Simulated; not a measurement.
## The self-interstitial F_i (8-fold void) in KF (Fm-3m) at charge 0

Wanted: the geometry of F_i (8-fold void) at charge 0 in KF (Fm-3m), and the states that it brings. We take a cell of 54 host atoms with 1 F put in.

Main program and level: unnamed code; plane-wave PAW DFT, PBEsol; relaxation and single points of a defect supercell.

## (1) Starting point

The cell holds 55 atoms: 27 K and 28 F. Its edges and angles: a = 11.262 Å, b = 11.262 Å, c = 11.262 Å, α = 60.0°, β = 60.0°, γ = 60.0°. It derives from KF (space group Fm-3m). Nearest the centre at fractional (0.750, 0.750, 0.083): F55 at 0.00 Å, F54 at 2.30 Å, K49 at 2.30 Å, F32 at 2.30 Å, F44 at 2.30 Å, K13 at 2.30 Å, K37 at 2.30 Å, K51 at 2.30 Å.

Screening for the image-charge correction: ε∞ = 2.02, ε0 = 6.21, from a response run on this crystal (DFPT, PBEsol) at that run's own cell.

The cell's shortest repeat is 11.3 Å.

Spin is on, and the cell's moment is fixed at 1 μB.

## (2) Geometry, PBEsol

Random displacements of about 0.05 Å break the site symmetry at the start, so that the relaxation can reach a distorted minimum if there is one. Forces are taken at one point at (¼, ¼, ¼). The electron count is odd, so at least one spin is unpaired; this run locks the moment at 1 μB.

q0_M1.relax/input.yaml reads:

```yaml
crystal:
  lattice:
    - [0.0, 7.9632402, 7.9632402]
    - [7.9632402, 0.0, 7.9632402]
    - [7.9632402, 7.9632402, 0.0]
  atoms:
    - { symbol: K, position: [0.0, 0.0, 0.0] }
    - { symbol: F, position: [0.16666667, 0.16666667, 0.16666667] }
    - { symbol: K, position: [0.0, 0.0, 0.33333333] }
    - { symbol: F, position: [0.16666667, 0.16666667, 0.5] }
    - { symbol: K, position: [0.0, 0.0, 0.66666667] }
    - { symbol: F, position: [0.16666667, 0.16666667, 0.83333333] }
    - { symbol: K, position: [0.0, 0.33333333, 0.0] }
    - { symbol: F, position: [0.16666667, 0.5, 0.16666667] }
    - { symbol: K, position: [0.0, 0.33333333, 0.33333333] }
    - { symbol: F, position: [0.16666667, 0.5, 0.5] }
    - { symbol: K, position: [0.0, 0.33333333, 0.66666667] }
    - { symbol: F, position: [0.16666667, 0.5, 0.83333333] }
    - { symbol: K, position: [0.0, 0.66666667, 0.0] }
    - { symbol: F, position: [0.16666667, 0.83333333, 0.16666667] }
    - { symbol: K, position: [0.0, 0.66666667, 0.33333333] }
    - { symbol: F, position: [0.16666667, 0.83333333, 0.5] }
    - { symbol: K, position: [0.0, 0.66666667, 0.66666667] }
    - { symbol: F, position: [0.16666667, 0.83333333, 0.83333333] }
    - { symbol: K, position: [0.33333333, 0.0, 0.0] }
    - { symbol: F, position: [0.5, 0.16666667, 0.16666667] }
    - { symbol: K, position: [0.33333333, 0.0, 0.33333333] }
    - { symbol: F, position: [0.5, 0.16666667, 0.5] }
    - { symbol: K, position: [0.33333333, 0.0, 0.66666667] }
    - { symbol: F, position: [0.5, 0.16666667, 0.83333333] }
    - { symbol: K, position: [0.33333333, 0.33333333, 0.0] }
    - { symbol: F, position: [0.5, 0.5, 0.16666667] }
    - { symbol: K, position: [0.33333333, 0.33333333, 0.33333333] }
    - { symbol: F, position: [0.5, 0.5, 0.5] }
    - { symbol: K, position: [0.33333333, 0.33333333, 0.66666667] }
    - { symbol: F, position: [0.5, 0.5, 0.83333333] }
    - { symbol: K, position: [0.33333333, 0.66666667, 0.0] }
    - { symbol: F, position: [0.5, 0.83333333, 0.16666667] }
    - { symbol: K, position: [0.33333333, 0.66666667, 0.33333333] }
    - { symbol: F, position: [0.5, 0.83333333, 0.5] }
    - { symbol: K, position: [0.33333333, 0.66666667, 0.66666667] }
    - { symbol: F, position: [0.5, 0.83333333, 0.83333333] }
    - { symbol: K, position: [0.66666667, 0.0, 0.0] }
    - { symbol: F, position: [0.83333333, 0.16666667, 0.16666667] }
    - { symbol: K, position: [0.66666667, 0.0, 0.33333333] }
    - { symbol: F, position: [0.83333333, 0.16666667, 0.5] }
    - { symbol: K, position: [0.66666667, 0.0, 0.66666667] }
    - { symbol: F, position: [0.83333333, 0.16666667, 0.83333333] }
    - { symbol: K, position: [0.66666667, 0.33333333, 0.0] }
    - { symbol: F, position: [0.83333333, 0.5, 0.16666667] }
    - { symbol: K, position: [0.66666667, 0.33333333, 0.33333333] }
    - { symbol: F, position: [0.83333333, 0.5, 0.5] }
    - { symbol: K, position: [0.66666667, 0.33333333, 0.66666667] }
    - { symbol: F, position: [0.83333333, 0.5, 0.83333333] }
    - { symbol: K, position: [0.66666667, 0.66666667, 0.0] }
    - { symbol: F, position: [0.83333333, 0.83333333, 0.16666667] }
    - { symbol: K, position: [0.66666667, 0.66666667, 0.33333333] }
    - { symbol: F, position: [0.83333333, 0.83333333, 0.5] }
    - { symbol: K, position: [0.66666667, 0.66666667, 0.66666667] }
    - { symbol: F, position: [0.83333333, 0.83333333, 0.83333333] }
    - { symbol: F, position: [0.75, 0.75, 0.083333] }
  host:
    repeats: [3, 3, 3]
    atoms:
      - { symbol: K, position: [0.0, 0.0, 0.0] }
      - { symbol: F, position: [0.5, 0.5, 0.5] }
basis:
  ecutwfc: 420
  xc_grid: 2
hamiltonian:
  xc: pbesol
  pseudopotentials: { kind: paw, paw: { folder: soft_1 }, xc_functional: pbe }
kpoints:
  mp_grid: { grid: [1, 1, 1], shift: [0.25, 0.25, 0.25] }
magnetization:
  spin_polarized: true
  initial_magnetization: 1
  spin_locking: { lock_magnetization: hard }
scf:
  occupations: { method: fixed }
  max_iter: 80
output:
  forces: true
  charged_corrections:
    epsilon: 2.02
    static_epsilon: 6.21
    defect_position: [0.75, 0.75, 0.083333]
relax:
  f_tol: 0.02
  max_steps: 80
  random_displacement: { amplitude: 0.05, seed: 999 }
checkpoint:
  write: "../q0_M1.relax.run"
  compress: false
  write_wavefunctions: true
  write_every: 100000
```

The run is started by

```bash
$ dft run input.yaml --threads 4 --pin off --max-ram 7536MiB --backend cpu --events-out ev --progress --plain --runs-dir out
```

Numbers of over 12 decimals in the logs are rounded to 6 here.

What it wrote:

```text
[... repeated set-up lines and file paths are left out, and long positions are rounded to six places ...]
Engine: dft, aarch64-unknown-linux-gnu
Pseudopotentials: kind: paw
Pseudopotential: K, paw, valence charge 9, recommended cutoff 420 eV (normal), soft_1/K.paw
Pseudopotential: F, paw, valence charge 7, recommended cutoff 420 eV (normal), soft_1/F.paw
Functional definition: PBEsol
  exchange = pbesol_x
  correlation = pbesol_c
Crystal: 55 atoms, lattice volume = 1009.949 Å³
Basis set: ecut = 420 eV, 19795 PW (Γ), exchange–correlation on 160×160×160 points (8 copies of the dense FFT grid, shifted against one another)
Bands: 275, of which v1, the nominal top of the filled ones, is band 220 counted from 1 (219 counted from 0)
Symmetry: 1 space group operations
k-points: 1
Non-local potential: K, projectors of the file, l = 0: 3, l = 1: 2, l = 2: 2
Non-local potential: F, projectors of the file, l = 0: 2, l = 1: 2, l = 2: 1
PAW form: soft (Blöchl's): semilocal exchange-correlation on the pseudo side does not see the compensation charge
PAW frozen core: K, regenerated for the run's functional, and the local potential with it (the file was generated under x = pbe(κ = 0.804, μ = 0.219515), c = pbe(β = 0.066725))
PAW frozen core: F, regenerated for the run's functional, and the local potential with it (the file was generated under x = pbe(κ = 0.804, μ = 0.219515), c = pbe(β = 0.066725))
PAW one-centre angular grid: K, 110 points (default); XC on 64 Gauss nodes
PAW one-centre angular grid: F, 110 points (default); XC on 64 Gauss nodes
Initial density: superposition of atomic densities (chi_scale 0.1, normalization cell, long waves kept (reshape's long-wave potential 0.40 eV rms))
Starting moments: Σ|m| = 1 μB on 55 of 55 sites
Initial wavefunctions: pseudopotential atomic-orbital guess
Functional: x = pbesol(κ = 0.804, μ = 0.123457), c = pbesol(β = 0.046)
SCF iter   1: F=—  HF=-63507.482514 eV  |F-HF|=—  |Δ(HF+E_count)|=         —  Δρ=1.13e-1 (↑1.09e-1 ↓1.13e-1)  dr2=4.81e2  dr2_m=6.09e-1  M=1.000 μB ∫|m|=1.063 μB  β_m=0.30  ethr=3.10e-3  ⟨swp⟩=6.0  Hψ=1608  notcnv=0  defer=106
preconditioner: auto → Resta (q_TF=auto, 2.375 Å⁻¹)  ε∞=3.3  [insulator: Δε(μ)=0.083 eV  Ē_g=14.987 eV  n_scr=258 (ndim 8)  ℏωp=22.9 eV  f_vac=0.000  ε∞_Penn≈3.3]
spin=Collinear: Resta preconditioning applied to the charge; magnetization (m = ρ↑ − ρ↓) channel mixes plain (no charge-response kernel on spin).
SCF iter   2: F=—  HF=-63420.549835 eV  |F-HF|=—  |Δ(HF+E_count)|=    8.69e1  Δρ=3.41e-2 (↑2.56e-2 ↓3.41e-2)  dr2=3.54e1  dr2_m=1.09e0  M=1.000 μB ∫|m|=1.069 μB  β_m=0.31  ethr=3.10e-3  ⟨swp⟩=3.0  Hψ=1217  notcnv=0  defer=105
SCF iter   3: F=—  HF=-63414.660382 eV  |F-HF|=—  |Δ(HF+E_count)|=    5.89e0  Δρ=2.27e-2 (↑1.51e-2 ↓2.27e-2)  dr2=1.31e1  dr2_m=7.63e-1  M=1.000 μB ∫|m|=1.099 μB  β_m=0.38  ethr=3.10e-3  ⟨swp⟩=2.5  Hψ=983  notcnv=0  defer=102
SCF iter   4: F=—  HF=-63412.735843 eV  |F-HF|=—  |Δ(HF+E_count)|=    1.92e0  Δρ=2.00e-2 (↑9.48e-3 ↓2.00e-2)  dr2=6.53e0  dr2_m=7.10e-1  M=1.000 μB ∫|m|=1.107 μB  β_m=0.46  ethr=3.00e-3  ⟨swp⟩=2.0  Hψ=961  notcnv=0  defer=107
SCF iter   5: F=—  HF=-63412.307537 eV  |F-HF|=—  |Δ(HF+E_count)|=   4.28e-1  Δρ=2.03e-2 (↑6.97e-3 ↓2.03e-2)  dr2=5.30e0  dr2_m=6.35e-1  M=1.000 μB ∫|m|=1.107 μB  β_m=0.42  ethr=1.49e-3  ⟨swp⟩=2.5  Hψ=980  notcnv=0  defer=105
SCF iter   6: F=—  HF=-63412.030340 eV  |F-HF|=—  |Δ(HF+E_count)|=   2.77e-1  Δρ=1.70e-2 (↑3.10e-3 ↓1.70e-2)  dr2=2.50e0  dr2_m=6.44e-1  M=1.000 μB ∫|m|=1.112 μB  β_m=0.43  ethr=1.21e-3  ⟨swp⟩=2.0  Hψ=841  notcnv=0  defer=107
SCF iter   7: F=—  HF=-63412.064693 eV  |F-HF|=—  |Δ(HF+E_count)|=   3.44e-2  Δρ=1.52e-2 (↑3.37e-3 ↓1.52e-2)  dr2=2.03e0  dr2_m=4.38e-1  M=1.000 μB ∫|m|=1.108 μB  β_m=0.34  ethr=5.70e-4  ⟨swp⟩=2.0  Hψ=977  notcnv=0  defer=107
SCF iter   8: F=—  HF=-63411.970869 eV  |F-HF|=—  |Δ(HF+E_count)|=   9.38e-2  Δρ=1.15e-2 (↑1.84e-3 ↓1.15e-2)  dr2=7.14e-1  dr2_m=3.06e-1  M=1.000 μB ∫|m|=1.105 μB  β_m=0.49  ethr=4.61e-4  ⟨swp⟩=2.0  Hψ=620  notcnv=0  defer=107
SCF iter   9: F=—  HF=-63412.024984 eV  |F-HF|=—  |Δ(HF+E_count)|=   5.41e-2  Δρ=1.08e-2 (↑1.09e-3 ↓1.08e-2)  dr2=7.84e-1  dr2_m=2.64e-1  M=1.000 μB ∫|m|=1.091 μB  β_m=0.46  ethr=1.63e-4  ⟨swp⟩=2.0  Hψ=868  notcnv=0  defer=107
SCF iter  10: F=—  HF=-63412.112306 eV  |F-HF|=—  |Δ(HF+E_count)|=   8.73e-2  Δρ=1.83e-2 (↑5.01e-4 ↓1.83e-2)  dr2=2.25e0  dr2_m=7.67e-1  M=1.000 μB ∫|m|=1.132 μB  β_m=0.36  ethr=1.63e-4  ⟨swp⟩=2.5  Hψ=732  notcnv=0  defer=107  recentre
SCF iter  11: F=—  HF=-63412.031438 eV  |F-HF|=—  |Δ(HF+E_count)|=   8.09e-2  Δρ=1.21e-2 (↑4.93e-4 ↓1.21e-2)  dr2=8.52e-1  dr2_m=3.35e-1  M=1.000 μB ∫|m|=1.096 μB  β_m=0.37  ethr=1.63e-4  ⟨swp⟩=2.0  Hψ=784  notcnv=0  defer=107
SCF iter  12: F=—  HF=-63412.032669 eV  |F-HF|=—  |Δ(HF+E_count)|=   1.23e-3  Δρ=7.09e-3 (↑4.64e-4 ↓7.09e-3)  dr2=3.17e-1  dr2_m=1.13e-1  M=1.000 μB ∫|m|=1.093 μB  β_m=0.32  ethr=1.63e-4  ⟨swp⟩=1.0  Hψ=454  notcnv=0  defer=96
SCF iter  13: F=—  HF=-63412.051389 eV  |F-HF|=—  |Δ(HF+E_count)|=   1.87e-2  Δρ=1.83e-2 (↑3.18e-4 ↓1.83e-2)  dr2=2.33e0  dr2_m=7.77e-1  M=1.000 μB ∫|m|=1.120 μB  β_m=0.32  ethr=7.21e-5  ⟨swp⟩=1.5  Hψ=455  notcnv=0  defer=106  recentre
SCF iter  14: F=—  HF=-63412.034514 eV  |F-HF|=—  |Δ(HF+E_count)|=   1.69e-2  Δρ=8.69e-3 (↑3.36e-4 ↓8.69e-3)  dr2=4.12e-1  dr2_m=1.74e-1  M=1.000 μB ∫|m|=1.086 μB  β_m=0.10  ethr=7.21e-5  ⟨swp⟩=1.5  Hψ=455  notcnv=0  defer=102
SCF iter  15: F=—  HF=-63412.034147 eV  |F-HF|=—  |Δ(HF+E_count)|=   3.67e-4  Δρ=5.86e-3 (↑3.30e-4 ↓5.86e-3)  dr2=1.08e-1  dr2_m=8.00e-2  M=1.000 μB ∫|m|=1.080 μB  β_m=0.70  ethr=7.21e-5  ⟨swp⟩=1.0  Hψ=521  notcnv=0  defer=100
SCF iter  16: F=—  HF=-63412.064070 eV  |F-HF|=—  |Δ(HF+E_count)|=   2.99e-2  Δρ=1.52e-2 (↑5.54e-4 ↓1.52e-2)  dr2=1.28e0  dr2_m=5.12e-1  M=1.000 μB ∫|m|=1.108 μB  β_m=0.44  ethr=2.46e-5  ⟨swp⟩=2.0  Hψ=842  notcnv=0  defer=107  recentre
SCF iter  17: F=—  HF=-63412.037723 eV  |F-HF|=—  |Δ(HF+E_count)|=   2.63e-2  Δρ=7.49e-3 (↑2.18e-4 ↓7.49e-3)  dr2=1.99e-1  dr2_m=1.31e-1  M=1.000 μB ∫|m|=1.081 μB  β_m=0.72  ethr=2.46e-5  ⟨swp⟩=2.0  Hψ=976  notcnv=0  defer=107
SCF iter  18: F=—  HF=-63412.045128 eV  |F-HF|=—  |Δ(HF+E_count)|=   7.40e-3  Δρ=6.51e-3 (↑1.96e-4 ↓6.51e-3)  dr2=2.42e-1  dr2_m=9.66e-2  M=1.000 μB ∫|m|=1.088 μB  β_m=0.80  ethr=2.46e-5  ⟨swp⟩=2.0  Hψ=651  notcnv=0  defer=107
SCF iter  19: F=—  HF=-63412.047389 eV  |F-HF|=—  |Δ(HF+E_count)|=   2.26e-3  Δρ=7.47e-3 (↑2.97e-4 ↓7.47e-3)  dr2=2.90e-1  dr2_m=1.28e-1  M=1.000 μB ∫|m|=1.089 μB  β_m=0.50  ethr=2.46e-5  ⟨swp⟩=2.0  Hψ=734  notcnv=0  defer=107
[...]
relax step   2: F+E_penalty+E_count = -63412.68887189 eV  Δ(F+E_penalty+E_count) = -6.384e-1 eV  max|allowed force component| = 2.759e-1 eV/Å  Δτ_max = 0.1947 Å  (23 SCF iters, dr2 threshold 3.56e-5 eV, accepted)
relax step   3: F+E_penalty+E_count = -63412.91045386 eV  Δ(F+E_penalty+E_count) = -2.216e-1 eV  max|allowed force component| = 3.209e-1 eV/Å  Δτ_max = 0.2000 Å  (12 SCF iters, dr2 threshold 4.76e-6 eV, accepted)
relax step   4: F+E_penalty+E_count = -63412.97064334 eV  Δ(F+E_penalty+E_count) = -6.019e-2 eV  max|allowed force component| = 1.395e-1 eV/Å  Δτ_max = 0.1943 Å  (9 SCF iters, dr2 threshold 1.38e-5 eV, accepted)
relax step   5: F+E_penalty+E_count = -63413.04442372 eV  Δ(F+E_penalty+E_count) = -7.378e-2 eV  max|allowed force component| = 5.427e-2 eV/Å  Δτ_max = 0.2000 Å  (9 SCF iters, dr2 threshold 3.67e-6 eV, accepted)
relax step   6: F+E_penalty+E_count = -63413.06426831 eV  Δ(F+E_penalty+E_count) = -1.984e-2 eV  max|allowed force component| = 6.172e-2 eV/Å  Δτ_max = 0.2000 Å  (10 SCF iters, dr2 threshold 4.46e-7 eV, accepted)
relax step   7: F+E_penalty+E_count = -63413.06608428 eV  Δ(F+E_penalty+E_count) = -1.816e-3 eV  max|allowed force component| = 9.789e-2 eV/Å  Δτ_max = 0.1967 Å  (10 SCF iters, dr2 threshold 5.77e-7 eV, accepted)
relax step   8: F+E_penalty+E_count = -63413.06219792 eV  Δ(F+E_penalty+E_count) = +3.886e-3 eV  max|allowed force component| = 1.266e-1 eV/Å  Δτ_max = 0.2000 Å  (9 SCF iters, dr2 threshold 9.58e-6 eV, rejected (line search))
relax step   9: F+E_penalty+E_count = -63413.07477120 eV  Δ(F+E_penalty+E_count) = -8.687e-3 eV  max|allowed force component| = 1.033e-2 eV/Å  Δτ_max = 0.0714 Å  (11 SCF iters, accepted)
SCF iter   1: F=—  HF=-63413.073763 eV  |F-HF|=—  |Δ(HF+E_count)|=         —  Δρ=1.23e-3 (↑3.82e-4 ↓1.23e-3)  dr2=7.94e-3  dr2_m=4.26e-3  M=1.000 μB ∫|m|=1.104 μB  β_m=0.30  ethr=3.05e-5  ⟨swp⟩=4.0  Hψ=1143  notcnv=0  defer=107
SCF iter   2: F=—  HF=-63413.073180 eV  |F-HF|=—  |Δ(HF+E_count)|=   5.83e-4  Δρ=8.46e-4 (↑2.76e-4 ↓8.46e-4)  dr2=3.20e-3  dr2_m=2.21e-3  M=1.000 μB ∫|m|=1.104 μB  β_m=0.59  ethr=1.81e-6  ⟨swp⟩=2.0  Hψ=865  notcnv=0  defer=107
SCF iter   3: F=—  HF=-63413.073501 eV  |F-HF|=—  |Δ(HF+E_count)|=   3.22e-4  Δρ=3.45e-4 (↑1.33e-4 ↓3.45e-4)  dr2=1.36e-3  dr2_m=2.06e-4  M=1.000 μB ∫|m|=1.104 μB  β_m=0.48  ethr=7.29e-7  ⟨swp⟩=2.0  Hψ=839  notcnv=0  defer=103
SCF iter   4: F=—  HF=-63413.073313 eV  |F-HF|=—  |Δ(HF+E_count)|=   1.88e-4  Δρ=6.54e-5 (↑6.49e-5 ↓6.54e-5)  dr2=4.10e-5  dr2_m=1.89e-5  M=1.000 μB ∫|m|=1.104 μB  β_m=0.56  ethr=3.09e-7  ⟨swp⟩=2.0  Hψ=836  notcnv=0  defer=100
SCF iter   5: F=—  HF=-63413.074834 eV  |F-HF|=—  |Δ(HF+E_count)|=   1.52e-3  Δρ=6.69e-5 (↑2.67e-5 ↓6.69e-5)  dr2=5.86e-5  dr2_m=7.27e-6  M=1.000 μB ∫|m|=1.104 μB  β_m=0.56  ethr=9.35e-9  ⟨swp⟩=2.0  Hψ=833  notcnv=0  defer=100
SCF iter   6: F=—  HF=-63413.074826 eV  |F-HF|=—  |Δ(HF+E_count)|=   7.11e-6  Δρ=7.26e-6 (↑7.26e-6 ↓5.55e-6)  dr2=7.74e-7  dr2_m=6.93e-8  M=1.000 μB ∫|m|=1.104 μB  β_m=0.61  ethr=9.35e-9  ⟨swp⟩=2.0  Hψ=802  notcnv=0  defer=100
SCF iter   7: F=—  HF=-63413.074827 eV  |F-HF|=—  |Δ(HF+E_count)|=   8.19e-8  Δρ=2.16e-6 (↑2.13e-6 ↓2.16e-6)  dr2=1.44e-7  dr2_m=2.32e-9  M=1.000 μB ∫|m|=1.104 μB  β_m=0.61  ethr=1.76e-10  ⟨swp⟩=2.0  Hψ=835  notcnv=0  defer=100
SCF iter   8: F=-63413.074827 eV  HF=-63413.074827 eV  |F-HF|=1.74e-8  |Δ(HF+E_count)|=   3.36e-8  Δρ=8.69e-7 (↑8.38e-7 ↓8.69e-7)  dr2=2.68e-8  dr2_m=3.95e-10  M=1.000 μB ∫|m|=1.104 μB  ethr=2.28e-11  ⟨swp⟩=3.0  Hψ=1382  notcnv=0
SCF 10 converged in 8 iterations: F = -63413.074827 eV  dr2 = 2.68e-8
relax step  10: F+E_penalty+E_count = -63413.07482660 eV  Δ(F+E_penalty+E_count) = -5.539e-5 eV  max|allowed force component| = 8.955e-3 eV/Å  Δτ_max = 0.0216 Å  (8 SCF iters, accepted)
NSCF: frozen V_eff on 1 k-points
the band table was solved once a step of the walk had ended and its energy, with any forces and stress, was formed, with the checks that follow a solve (2398 applications of the Hamiltonian). They found nothing against the state; [...]
SCF converged after 8 iterations
Stability checked in part: among states of this total moment the steps that led to this state did not find it unstable. No probe was made; neither looks for a lower state of another moment (fixed_total_moment; see scf.lower_state_search)
Magnetization: 1.0000 μB (220.0000 up, 219.0000 down)
Absolute magnetization: 1.1060 μB (∫|ρ↑−ρ↓|, with the PAW one-centre terms)
Spin contamination: 0.0023 ħ² per cell (⟨S²⟩ above its minimum at these occupations)
Per-site moments (μB) at R_I (Å): [(-1.4813828029030057e-6, 1.080006), (0.00865065, 1.089074), (-2.4679100643480592e-5, 1.089825), [... 52 left out ...]
Free energy (F): -63413.074827 eV
Harris-Foulkes:  -63413.074827 eV  (|F-HF|=1.74e-8)
Internal energy: -63413.074827 eV  (E = F + TS)
E sigma→0 (E₀):  -63413.074827 eV
Fermi energy:    1.551222 (↑ 1.551222, ↓ 1.547585) eV
--- Per-component energies (eV) ---
  E_band       = -3343.994342
  E_kinetic    = 12433.645143
  E_local      = -30366.332643  (includes V_loc(G=0)·N_el)
  E_nonlocal   = 2812.932322
  E_hartree    = 10910.085769
  E_xc         = -5766.727706
  E_vxc        = -7215.242081  (∫ρ·V_xc dr)
  E_paw        = -26113.298181  (= ΣΔE_a)
  E_vpaw       = -2829.187250  (= ΣTr[D̂ρ^β])
  E_aug_tail   = 0.019381  (compensation charges beyond the density's cutoff)
  E_ewald      = -27327.500210
  E_core_change = 4.101297  (= ΣΔE_core)
  E_smearing   = -0.000000  (= −TS)
  E_closure    = 0.000000  (closes the sum)
  Σ components = -63413.074827   (vs F -63413.074827, Δ=0.00e0)
--- Forces (eV/Å), atoms counted from 1 ---
  atom   1  K      0.00274885     0.00280043     0.00290661
  atom   2  F     -0.00108279     0.00155198     0.00070744
  [... 10 atoms left out ...]
  atom  13  K      0.00241837     0.00645907     0.00232526
  [... 18 atoms left out ...]
  atom  32  F      0.00705816    -0.00895381    -0.00037951
  [... 4 atoms left out ...]
  atom  37  K     -0.00106080     0.00003939     0.00269832
  [... 6 atoms left out ...]
  atom  44  F      0.00560960    -0.00326179     0.00223134
  [... 3 atoms left out ...]
  atom  48  F     -0.00076003     0.00112037     0.00055096
  atom  49  K     -0.00106340    -0.00109762    -0.00046938
  atom  50  F      0.00146454    -0.00209721    -0.00022417
  atom  51  K     -0.00892935    -0.00316883     0.00191336
  [... 2 atoms left out ...]
  atom  54  F      0.00168297     0.00243787    -0.00256113
  atom  55  F     -0.00890113     0.00823745    -0.00461423
  max |Σ_I F_I| component: 1.66e-4 eV/Å
--- Band table (eV) ---
  k-point 0 ↑: bands = ["-24.4270", "-24.3218", "-24.2880", "-24.2730", [... 267 left out ...] "12.1378", "12.1791", "12.3332", "12.3946"]
  k-point 0 ↓: bands = ["-24.4270", "-24.3215", "-24.2882", "-24.2731", [... 267 left out ...] "12.1426", "12.1849", "12.3345", "12.3991"]
--- Relaxed structure (10 steps of the walk, 9 accepted, 0 SCFs on fresh bases) ---
  F+E_penalty+E_count = -63413.07482660 eV   max|allowed force component| = 8.955e-3 eV/Å
  atoms:
    - { symbol: K, position: [-0.000376, -0.000725, 0.001027] }
    - { symbol: F, position: [0.169551, 0.165909, 0.164997] }
    [... 10 atoms left out ...]
    - { symbol: K, position: [-0.012166, 0.669619, 0.003821] }
    [... 18 atoms left out ...]
    - { symbol: F, position: [0.490712, 0.845148, 0.165022] }
    [... 4 atoms left out ...]
    - { symbol: K, position: [0.671851, -0.011936, 0.002887] }
    [... 6 atoms left out ...]
    - { symbol: F, position: [0.875493, 0.460144, 0.164854] }
    [... 3 atoms left out ...]
    - { symbol: F, position: [0.838932, 0.496032, 0.824217] }
    - { symbol: K, position: [0.659618, 0.672349, -0.037180] }
    - { symbol: F, position: [0.833966, 0.836446, 0.175061] }
    - { symbol: K, position: [0.659240, 0.672575, 0.371173] }
    [... 2 atoms left out ...]
    - { symbol: F, position: [0.833838, 0.836755, 0.819911] }
    - { symbol: F, position: [0.711869, 0.654943, 0.149565] }
```

Wall time 5.7 min (4 threads of Arm Neoverse V1, shared host); peak memory 3 GiB; 23 min of CPU time.

(Continued in part 2 of 2.)

[Logs are printed without paths, hosts, clocks, repeated set-up lines and the standing remarks that a program may print on its own settings, such as how far it seeks lower states.]

[Hosts, paths, dates, database ids (printed as entryN), source tags and the programs' standing remarks are cut or masked in the printed files.]

[A defect's name tells the site on which it was built; relaxed atoms can leave that site.]

[For some hosts the program warned that the k-mesh of the response run may be too coarse for force constants and the static dielectric constant; such warnings are not shown here.]
